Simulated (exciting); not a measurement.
# O K-edge absorption of LaGaO3, all-electron BSE, part 3 of 3

How far do the exchange and direct terms reshape the O K edge of LaGaO3?

exciting sodium; X-ray absorption, core-level Bethe-Salpeter equation, exchange and statically screened direct term, Tamm-Dancoff, all-electron LAPW+lo LDA.

So far. Step 5 (Independent particles): Maxima (height): 4.2 eV (0.66), 9.3 eV (0.53), 11.1 eV (0.52), 12.7 eV (0.42) and 18.0 eV (0.18); 1 lower ones aren't listed. Against the singlet run the r.m.s. difference is 70 %. Moving the earlier curve by +2.2 eV leaves 33 %. The highest maximum lies at 4.2 eV (0.66), against 1.6 eV (1.00). Step 6 (Exchange alone): Maxima (height): 4.3 eV (0.65), 9.4 eV (0.53), 11.1 eV (0.54), 12.8 eV (0.42) and 18.0 eV (0.18); 1 lower ones aren't listed.

## (8) Coarser mesh

Changed against the first singlet run: k mesh from 2×2×2 to 1×1×1.

input.xml reads:

```
<input>
  <title>LaGaO3</title>
  <structure speciespath="." autormt="false" epslat="1.0e-5">
    <crystal>
      <basevect>5.2372814671 3.0237458648 8.4614376941</basevect>
      <basevect>-5.2372814671 3.0237458648 8.4614376941</basevect>
      <basevect>0.0000000000 -6.0474917298 8.4614376941</basevect>
    </crystal>
    <species speciesfile="La.xml" rmt="2.310">
      <atom coord="0.7500000000 0.7500000000 0.7500000000"/>
      <atom coord="0.2500000000 0.2500000000 0.2500000000"/>
    </species>
    <species speciesfile="Ga.xml" rmt="2.100">
      <atom coord="0.5000000000 0.5000000000 0.5000000000"/>
      <atom coord="0.0000000000 0.0000000000 0.0000000000"/>
    </species>
    <species speciesfile="O.xml" rmt="1.523">
      <atom coord="0.3048000000 0.7500000000 0.1952000000"/>
      <atom coord="0.7500000000 0.1952000000 0.3048000000"/>
      <atom coord="0.1952000000 0.3048000000 0.7500000000"/>
      <atom coord="0.6952000000 0.2500000000 0.8048000000"/>
      <atom coord="0.2500000000 0.8048000000 0.6952000000"/>
      <atom coord="0.8048000000 0.6952000000 0.2500000000"/>
    </species>
  </structure>
  <groundstate do="skip" xctype="LDA_PW" ngridk="3 3 3" rgkmax="6.5" gmaxvr="14" nempty="8" swidth="0.001" maxscl="100" epsengy="1e-5"/>
  <xs xstype="BSE" ngridk="1 1 1" ngridq="1 1 1" vkloff="0.097 0.273 0.493" rgkmax="6.5" nempty="68" gqmax="3" lmaxapwwf="5" lmaxemat="2" broad="0.01654" tevout="true">
    <energywindow intv="18.058 19.675" points="439"/>
    <screening screentype="full" nempty="97"/>
    <BSE xas="true" xasspecies="3" xasatom="1" xasedge="K" bsetype="singlet" nstlxas="1 64"/>
    <qpointset>
      <qpoint>0 0 0</qpoint>
    </qpointset>
    <plan>
      <doonly task="xsgeneigvec"/>
      <doonly task="writepmatxs"/>
      <doonly task="scrgeneigvec"/>
      <doonly task="scrwritepmat"/>
      <doonly task="screen"/>
      <doonly task="scrcoulint"/>
      <doonly task="exccoulint"/>
    </plan>
  </xs>
</input>
```

input.xml for the last start (plan only) reads:

```
  <plan>
    <doonly task="bse"/>
  </plan>
```

Launch:

```sh
OMP_NUM_THREADS=2 exciting
OMP_NUM_THREADS=2 exciting
```

Numbers of over 12 decimals in the logs are rounded to 6 here.

Output:

```text
| EXCITING SODIUM started for task xsgeneigvec ( 301)                          =
One-shot GS runs for BSE calculations
One-shot GS runs for k+qmt/2 grids
Info(xsgeneigvec): Generating eigenvectors for Q-point      1
Info(xsgeneigvec): Generation of eigenvectors finished
| EXCITING SODIUM started for task writepmatxs ( 320)                          =
Info(writepmatxs): Momentum matrix elements finished
| EXCITING SODIUM started for task scrgeneigvec ( 401)                         =
One-shot GS runs for BSE calculations
One-shot GS runs for k+qmt/2 grids
[...]
Info(setup_bse_block): Setting up RR part of hamiltonian
Info(setup_bse_block): Singlet spin state
Info(bse): Diagonalizing RR Hamiltonian (TDA)
Info(bse): Invoking Lapack routine ZHEEVR
       128 eigen solutions found in the interval:
         i1=       1 i2=     128
Info(bse): Writing excition energies and oscillator strengths to text file.
Info(makespectrum_dist): Making spectrum using formula for coupling with time reversed AR basis.
Info(makespectrum_dist): Using formalism for vanishing momentum transfer.
Info(writederived): Writing quantities derived from the macroscopic dielectric function.
Info(bselauncher): Spectrum finished for iqmt=  1
Info(bselauncher): All done for BSE type singlet
```

The job ended after 99 s (2 threads of Arm Neoverse V2, shared host).

These settings are cheaper. The spectrum differs from the singlet run by 26 % r.m.s. The first bright state moves from -0.34 to -0.81 eV. The lowest bare transition of this run lies at 0.93 eV, against 0.69. A coarse mesh samples few band energies, and it inflates the long-range part of the attraction.

| E (eV) | first run | this run |
| --- | --- | --- |
| -4.0 | 0.02 | 0.02 |
| -3.0 | 0.03 | 0.04 |
| -2.0 | 0.05 | 0.08 |
| -1.0 | 0.13 | 0.28 |
| 0.0 | 0.49 | 0.51 |
| 1.0 | 0.67 | 0.84 |
| 2.0 | 0.87 | 0.80 |
| 3.0 | 0.58 | 0.53 |
| 4.0 | 0.32 | 0.18 |
| 5.0 | 0.19 | 0.32 |
| 6.0 | 0.30 | 0.45 |
| 7.0 | 0.46 | 0.38 |
| 8.0 | 0.44 | 0.26 |
| 9.0 | 0.25 | 0.35 |
| 10.0 | 0.31 | 0.19 |
| 11.0 | 0.24 | 0.17 |
| 12.0 | 0.23 | 0.16 |
| 13.0 | 0.13 | 0.08 |
| 14.0 | 0.09 | 0.06 |
| 15.0 | 0.08 | 0.13 |
| 16.0 | 0.12 | 0.15 |
| 17.0 | 0.13 | 0.13 |
| 18.0 | 0.11 | 0.07 |
| 19.0 | 0.10 | 0.13 |
| 20.0 | 0.12 | 0.14 |
| 21.0 | 0.10 | 0.14 |

## (9) The levels of theory side by side

| level | curve passes 0.15 (eV) | highest maximum (eV) | its height |
| --- | --- | --- | --- |
| IP | 0.9 | 4.2 | 0.66 |
| RPA | 0.9 | 4.3 | 0.65 |
| singlet | -0.9 | 1.6 | 1.00 |

| E (eV) | IP | RPA | singlet |
| --- | --- | --- | --- |
| -3.0 | 0.01 | 0.01 | 0.03 |
| -2.0 | 0.02 | 0.02 | 0.05 |
| -1.0 | 0.02 | 0.02 | 0.13 |
| 0.0 | 0.05 | 0.05 | 0.49 |
| 1.0 | 0.18 | 0.17 | 0.67 |
| 2.0 | 0.24 | 0.22 | 0.87 |
| 3.0 | 0.50 | 0.47 | 0.58 |
| 4.0 | 0.64 | 0.62 | 0.32 |
| 5.0 | 0.44 | 0.45 | 0.19 |
| 6.0 | 0.20 | 0.20 | 0.30 |
| 7.0 | 0.25 | 0.25 | 0.46 |
| 8.0 | 0.36 | 0.35 | 0.44 |
| 9.0 | 0.50 | 0.48 | 0.25 |
| 10.0 | 0.43 | 0.44 | 0.31 |
| 11.0 | 0.52 | 0.53 | 0.24 |
| 12.0 | 0.36 | 0.37 | 0.23 |
| 13.0 | 0.40 | 0.41 | 0.13 |
| 14.0 | 0.22 | 0.23 | 0.09 |
| 15.0 | 0.14 | 0.15 | 0.08 |
| 16.0 | 0.12 | 0.12 | 0.12 |
| 17.0 | 0.16 | 0.16 | 0.13 |
| 18.0 | 0.18 | 0.18 | 0.11 |
| 19.0 | 0.14 | 0.14 | 0.10 |
| 20.0 | 0.15 | 0.15 | 0.12 |
| 21.0 | 0.17 | 0.17 | 0.10 |

## (10) Results

```
absorber and edge   : O K, atom 5
surroundings        : 2 Ga at 1.98 Å (bent, 162°, site symmetry 2)
first bright state  : -0.34 eV from the Kohn–Sham onset, on this mesh
highest maximum     : 1.6 eV
cost of the BSE run : 10 min on 2 MPI ranks of Arm Neoverse V2, shared host; the last task ran on as many threads
```

What this shows: Is a core exciton bound? Undecided on this mesh: the first bright state (over 5 % of the brightest) lies at -0.34 eV from the Kohn–Sham onset and at -1.03 eV from the lowest bare transition of its own mesh. Changing the half width (eV) from 0.45 to 0.11 alters the spectrum by 30 % r.m.s. Exchange alone changes the independent-particle spectrum by 3 % r.m.s. Binding energies aren't converged on 8 k points, and fine structure above the first lines is partly noise of the mesh. Exchange and the short-range direct term aren't converged in the kernel cutoff. The zero comes from the unshifted 3×3×3 ground-state mesh; it is exact only where the band minimum lies on that mesh. The Kohn–Sham onset, 503 eV, is no photon energy: the scale needs a rigid shift. Bands and screening come from semilocal DFT, whose small gap overscreens. Vibrations and energy-dependent lifetimes are left out. The structure is a published determination, not relaxed.

[Banner, clock and machine lines of the logs are left out without a mark of their own.]

[Logs are printed without paths, hosts, clocks, repeated set-up lines and the standing remarks that a program may print on its own settings, such as how far it seeks lower states.]

[Hosts, paths, dates, database ids (printed as entryN), source tags and the programs' standing remarks are cut or masked in the printed files.]
